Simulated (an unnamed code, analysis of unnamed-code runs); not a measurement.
# The vacancy V_Br in LiBr (Fm-3m) at charge +1, part 2 of 2

How does the lattice of LiBr (Fm-3m) respond to V_Br at charge +1, and which states lie at the filling edge? The model is a cell of 64 host atoms with 1 Br taken out.

unnamed code; plane-wave PAW DFT, PBE; relaxation and single points of a defect supercell at fixed charge in a uniform background.

So far: Set-up; Relaxation, PBE.

## Step 3: Single point

Level of this step: plane-wave PAW DFT, PBE; single point of a charged defect supercell on the structure relaxed with PBE (unnamed code).

This run also reports how far each state near the gap is spread.

The input, qp1.point/input.yaml:

```yaml
crystal:
  checkpoint: "../qp1.relax_smeared.run"
  host: checkpoint
total_charge: 1
basis:
  ecutwfc: 420
  xc_grid: 2
hamiltonian:
  xc: pbe
kpoints:
  mp_grid: { grid: [1, 1, 1] }
scf:
  occupations: { method: fermi_dirac, width: 0.01 }
  max_iter: 100
output:
  forces: true
  eigenvalues: true
  charged_corrections:
    epsilon: 3.56
    static_epsilon: 12.63
    defect_position: [0.25, 0.5, 0.5]
  eigenstates: { localisation: true }
  populations: true
  band_densities: [{ bands: [v1, v1] }, { bands: [c1, c1] }]
  write_density: true
  write_potential: true
  volumetric_format: npy
checkpoint:
  read: "../qp1.relax_smeared.run"
  write: "../qp1.point.run"
  compress: false
  write_wavefunctions: false
  write_every: 100000
```

On the command line:

```sh
dft run input.yaml --threads 4 --pin off --max-ram 7536MiB --backend cpu --events-out ev --progress --plain --runs-dir out
```

Numbers of over 12 decimals in the logs are rounded to 6 here.

The log of the run:

```text
[...]
crystal.checkpoint: the structure is that of <dir>, a `relax` run, at its step 4: its result, under pbe at a charge of 1 e; 63 atoms read, 0 with a starting moment; crystal.structure_sha256 for this input is
[...]
Crystal: 63 atoms, lattice volume = 1337.458 Å³
Basis set: ecut = 420 eV, 26001 PW (Γ), exchange–correlation on 150×150×150 points (8 copies of the dense FFT grid, shifted against one another)
Bands: 219, of which v1, the nominal top of the filled ones, is band 156 counted from 1 (155 counted from 0)
Symmetry: 1 space group operations
[...]
k-points: 1
[...]
Stability of the state it starts from, as read at its close in the unpolarized treatment: not read negative (Ritz values of 1 − χ₀K, real part plus size of imaginary part, from 0.99 to 1.4, by its mixing steps under no symmetry)
[...]
SCF iter   1: F=—  HF=-92928.975897 eV  |F-HF|=—  |Δ(HF+E_count)|=         —  Δρ=7.36e-7  dr2=1.20e-8  ethr=1.22e-11  ⟨swp⟩=4.0  Hψ=518  notcnv=0
[...]
SCF iter   2: F=-92928.975897 eV  HF=-92928.975897 eV  |F-HF|=1.99e-9  |Δ(HF+E_count)|=   1.88e-9  Δρ=3.75e-7  dr2=2.52e-9  ethr=3.86e-12  ⟨swp⟩=7.0  Hψ=997  notcnv=0
SCF 1 converged in 2 iterations: F = -92928.975897 eV  dr2 = 2.52e-9
[...]
SCF converged after 2 iterations
Free energy (F): -92928.975897 eV
[...]
Internal energy: -92928.975897 eV  (E = F + TS)
E sigma→0 (E₀):  -92928.975897 eV
Fermi energy:    4.086188 eV
[...]
--- Forces (eV/Å), atoms counted from 1 ---
  atom   1  Li    -0.00028799     0.00029149     0.00020781
  atom   2  Li    -0.00033074     0.00024980     0.00052322
  [... 9 atoms left out ...]
  atom  12  Li     0.00014867    -0.00067047     0.00039654
  [... 6 atoms left out ...]
  atom  19  Li    -0.00090308    -0.00034180    -0.00078935
  [... 4 atoms left out ...]
  atom  24  Br     0.00004797     0.00016514    -0.00047532
  atom  25  Li    -0.00109620     0.00084872    -0.00001687
  [... 1 atom left out ...]
  atom  27  Li    -0.00030027    -0.00038974     0.00088393
  atom  28  Li    -0.00006168     0.00129431     0.00001702
  atom  29  Br    -0.00038872    -0.00012398     0.00039188
  atom  30  Br    -0.00031472     0.00001065     0.00022410
  atom  31  Br     0.00033984     0.00009517     0.00018499
  [... 24 atoms left out ...]
  atom  56  Li     0.00108806     0.00091314     0.00025329
  [... 7 atoms left out ...]
  max |Σ_I F_I| component: 2.68e-5 eV/Å
--- Charged-cell corrections in eV (Makov–Payne, q = +1.000 e, ε = 3.560 of the electrons, 12.630 with the ions) ---
[...]
E_corr1          = +0.520815  (monopole, q²α_M/2εL)
  F Makov-Payne    = n/a  (the rows are of the electrons' constant alone; dft place-levels tells what screens the charge)
[...]
--- Band table (eV) ---
[...]
--- Löwdin populations: 63 sites ---
  site symbol       q [e]
     0     Li      2.3822
     1     Li      2.3863
  [... 9 atoms left out ...]
    11     Li      2.3703
  [... 6 atoms left out ...]
    18     Li      2.3703
  [... 4 atoms left out ...]
    23     Br      7.5492
    24     Li      2.3703
  [... 1 atom left out ...]
    26     Li      2.3703
    27     Li      2.3703
    28     Br      7.5492
    29     Br      7.5492
    30     Br      7.5492
  [... 24 atoms left out ...]
    55     Li      2.3703
  [... 7 atoms left out ...]
  spilling = 0.005866 (of n_electrons = 312.000000)
--- Band densities, each state counted as filled ---
  window                                       electrons  max residual (eV)  cut levels
  bands: [v1, v1]                               2.000000            9.1e-10           1
  bands: [c1, c1]                               2.000000             1.7e-4           0
```

Run time: 4.4 s. Hardware: 4 threads of AMD EPYC 7R13 (Zen 3), shared host; peak memory 1.2 GiB; 16 s of CPU time.

From eigenstates.tsv, first k-point; energies on the run's zero. The participation number counts the atoms that a state is spread over, of 63; bands count from 0.

```
spin  band  energy (eV)  occupation  participation  largest share on  share
both   150        1.620        2.00           26.4              Br44   0.06
both   151        1.637        2.00           19.1              Br45   0.07
both   152        1.637        2.00           19.1              Br21   0.08
both   153        1.811        2.00           36.4              Br38   0.03
both   154        1.811        2.00           36.4              Br38   0.03
both   155        1.811        2.00           36.2              Br38   0.03
both   156        6.350        0.00           29.8              Li19   0.07
both   157        7.163        0.00           47.7              Li12   0.04
both   158        7.503        0.00           58.9               Li4   0.02
both   159        7.503        0.00           55.3              Li50   0.02
both   160        7.503        0.00           59.3              Li18   0.02
```

Under PBE at the zone centre alone, the highest filled state is spread over 36 of 63 atoms, and the lowest empty one, 4.54 eV above it, is spread over 30 of 63 atoms.

Valence electrons by atom (Löwdin), nearest atoms first, with the excess over far atoms of the same element, which can also hold differences between inequivalent host sites (the log counts sites from 0):

```
atom  distance from the centre (Å)  electrons  excess
Li28                          3.00      2.370  -0.011
Li25                          3.00      2.370  -0.011
Li27                          3.01      2.370  -0.011
Li19                          3.01      2.370  -0.011
Li56                          3.01      2.370  -0.011
Li12                          3.02      2.370  -0.011
Br30                          3.80      7.549   0.002
Br31                          3.80      7.549   0.002
```

Smooth density of the highest filled band in the ac plane at fractional y = 0.500, through the centre, with atoms of Li and Br within 0.45 Å of it.

Ten even steps from '0' (-2.31 × 1e-3 Å⁻³) to '9' (9.57 × 1e-3 Å⁻³), each cell a mean:
```
1222379669742221122236535642222
2222246886422222222224565432222
2222223443222222222122333222222
4432222222222344322212222212223
8974222222224698643222222222345
1785322222235882464322111222464
2564222112224652895322222223588
7643222111223457864222222222368
4322221111222234432222232222234
2222211111122222222223565422222
2221111111111222222236999742222
1111111111111111212358616853222
2111111111111112222248858852222
2222111111112222222235898532222
3222221111122223322123444322223
6432221111222346643222222222346
7653222112223567984222222222489
0575322112234750585322121223586
5985322222224896554222222222355
7753222222223577532222222222235
3322122222212233322122222221223
2222234554322222222223444322222
2222358888532222222235666532222
1222479329842222122246404642222
```
Columns run along a (11.0 Å), rows up along c (11.0 Å). Atoms in or near the plane, at fractional coordinates: Li at (0.00, 0.00), Li at (0.25, 0.23), Br at (0.01, 0.26), Br at (0.25, 0.00), Li at (0.98, 0.50), Li at (0.25, 0.77), Br at (0.01, 0.74), Li at (0.50, 0.00), Li at (0.75, 0.25), Br at (0.49, 0.26), Br at (0.75, 0.00), Li at (0.52, 0.50), Li at (0.75, 0.75), Br at (0.49, 0.74) and more.

Smooth density of the lowest empty band in the ac plane at fractional y = 0.500, through the centre, with atoms of Li and Br within 0.45 Å of it.

Values in units of 1e-2 Å⁻³, 13 rows by 16 columns, each cell a mean:
```
0.1 0.0 0.0 0.0 0.1 0.0 0.0 0.1 0.2 0.3 0.1 0.3 0.3 0.1 0.2 0.2
0.1 0.0 0.0 0.0 0.0 0.0 0.0 0.1 0.2 0.4 0.3 0.1 0.1 0.2 0.4 0.3
0.1 0.1 0.0 0.1 0.3 0.0 0.1 0.2 0.1 0.3 0.3 0.2 0.2 0.3 0.3 0.1
0.5 0.2 0.3 0.8 0.8 0.5 0.1 0.5 0.3 0.1 0.1 0.1 0.2 0.1 0.1 0.2
0.2 0.4 1.1 1.7 1.8 1.3 0.6 0.2 0.1 0.0 0.0 0.0 0.0 0.0 0.0 0.1
0.5 1.3 1.7 2.0 2.0 1.8 1.4 0.8 0.1 0.0 0.0 0.0 0.0 0.0 0.0 0.0
0.7 1.7 1.9 2.0 2.0 2.0 1.8 1.1 0.4 0.1 0.0 0.1 0.1 0.0 0.0 0.4
0.4 1.1 1.6 1.9 2.0 1.8 1.3 0.6 0.1 0.0 0.0 0.0 0.0 0.0 0.0 0.0
0.3 0.3 0.9 1.5 1.7 1.2 0.4 0.2 0.2 0.0 0.0 0.0 0.0 0.1 0.0 0.2
0.4 0.3 0.2 0.5 0.6 0.3 0.1 0.5 0.2 0.1 0.2 0.1 0.2 0.1 0.1 0.1
0.1 0.1 0.0 0.1 0.2 0.0 0.0 0.1 0.1 0.3 0.3 0.2 0.2 0.3 0.3 0.2
0.1 0.0 0.0 0.0 0.0 0.0 0.0 0.1 0.2 0.4 0.2 0.1 0.1 0.2 0.3 0.3
0.2 0.0 0.0 0.0 0.1 0.0 0.0 0.1 0.2 0.2 0.1 0.3 0.4 0.1 0.2 0.2
```
Columns run along a (11.0 Å), rows up along c (11.0 Å). Atoms in or near the plane, at fractional coordinates: Li at (0.00, 0.00), Li at (0.25, 0.23), Br at (0.01, 0.26), Br at (0.25, 0.00), Li at (0.98, 0.50), Li at (0.25, 0.77), Br at (0.01, 0.74), Li at (0.50, 0.00), Li at (0.75, 0.25), Br at (0.49, 0.26), Br at (0.75, 0.00), Li at (0.52, 0.50), Li at (0.75, 0.75), Br at (0.49, 0.74) and more.

Electrostatic potential energy in the ac plane at fractional y = 0.500, through the centre, with atoms of Li and Br within 0.45 Å of it. With pseudopotentials it is smooth inside the atoms' cores, unlike the true potential.

Ten even steps from '0' (-70 eV) to '9' (7 eV), each cell a mean:
```
5799983002899975689995101599986
8999997557999998899998656899998
9999999999999999999999999999999
9999999889999999999999999999999
3589997667999853479999877999984
0059997557999500048998645899840
0059998778999510048998766899950
4689999999999864589999989999985
9999999999999999999999999999999
9999999999999999999999989999999
8999999999999998789997423799987
5899999999999986468994000489864
6899999999999986568995101599875
9999999999999999899998656899998
9999999999999999999999999999999
8899999999999988899999999999998
1379999889999731269999878999973
0049998667999500038998646899840
0169997547999620159998656899961
6799998778999976799999888999997
9999999999999999999999999999999
9999999889999999999999989999999
7899995325899987789997423799997
4689972001799974579994000499975
```
Columns run along a (11.0 Å; values clipped at the 3rd and 97th percentile), rows up along c (11.0 Å). Atoms in or near the plane, at fractional coordinates: Li at (0.00, 0.00), Li at (0.25, 0.23), Br at (0.01, 0.26), Br at (0.25, 0.00), Li at (0.98, 0.50), Li at (0.25, 0.77), Br at (0.01, 0.74), Li at (0.50, 0.00), Li at (0.75, 0.25), Br at (0.49, 0.26), Br at (0.75, 0.00), Li at (0.52, 0.50), Li at (0.75, 0.75), Br at (0.49, 0.74) and more.

From the caveats of place-levels on the PBE run of this state at the zone centre alone, each cut to its opening words:

- charge +1: its only k-point is the zone centre, where a defect's energies can be off by tenths of an eV or more

## Step 4: Results

| Quantity | Value |
| --- | --- |
| charge | +1 |
| total moment | none, the run has no spin polarisation |
| energy gained in the first finished relaxation of this state as set up | 0.87 eV, from the randomly displaced start |
| largest displacement from the ideal sites | 0.25 Å |
| atoms nearest to the centre | Li 3.00, Li 3.00, Li 3.01, Li 3.01, Li 3.01, Li 3.02 Å |
| correction by place-levels, image charge and alignment (PBE) | -0.08 eV |
| highest filled state at the first k-point | spread over 36 of 63 atoms |
| lowest empty state at the first k-point | 4.54 eV above it, spread over 30 of 63 atoms |

In words: At charge +1 the cell relaxes by 0.87 eV from its start (a figure that depends in part on that start) in its first finished relaxation; after the last one (PBE) atoms stand up to 0.25 Å from the ideal sites; at the first k-point the highest filled state is spread over 36 of 63 atoms and the lowest empty one lies 4.54 eV above it. place-levels (PBE) holds charge +1 at 0 μB, and puts (+1/0) at 3.87 eV above the valence top, with a gap of 4.91 eV. The energy fell by 0.871 eV from the randomly displaced start; against the sites as typed, Li12 ends farthest off, by 0.25 Å, once the mean shift is taken out. Against a neutral run at the same places, place-levels reads the difference in charge as narrow (1.79 Å where it is widest against the cell, wide from 1.91 Å); the carrier so read can be that of either run. Limits: sampling at the zone centre alone can move energies of charged and open-shell states by tenths of an eV or more in cells of this size; PBE makes the gap too small and tends to spread out bound carriers.

[Logs are printed without paths, hosts, clocks, repeated set-up lines and the standing remarks that a program may print on its own settings, such as how far it seeks lower states.]

[Hosts, paths, dates, database ids (printed as entryN), source tags and the programs' standing remarks are cut or masked in the printed files.]

[A defect's name tells the site on which it was built; relaxed atoms can leave that site.]

[For some hosts the program warned that the k-mesh of the response run may be too coarse for force constants and the static dielectric constant; such warnings are not shown here.]
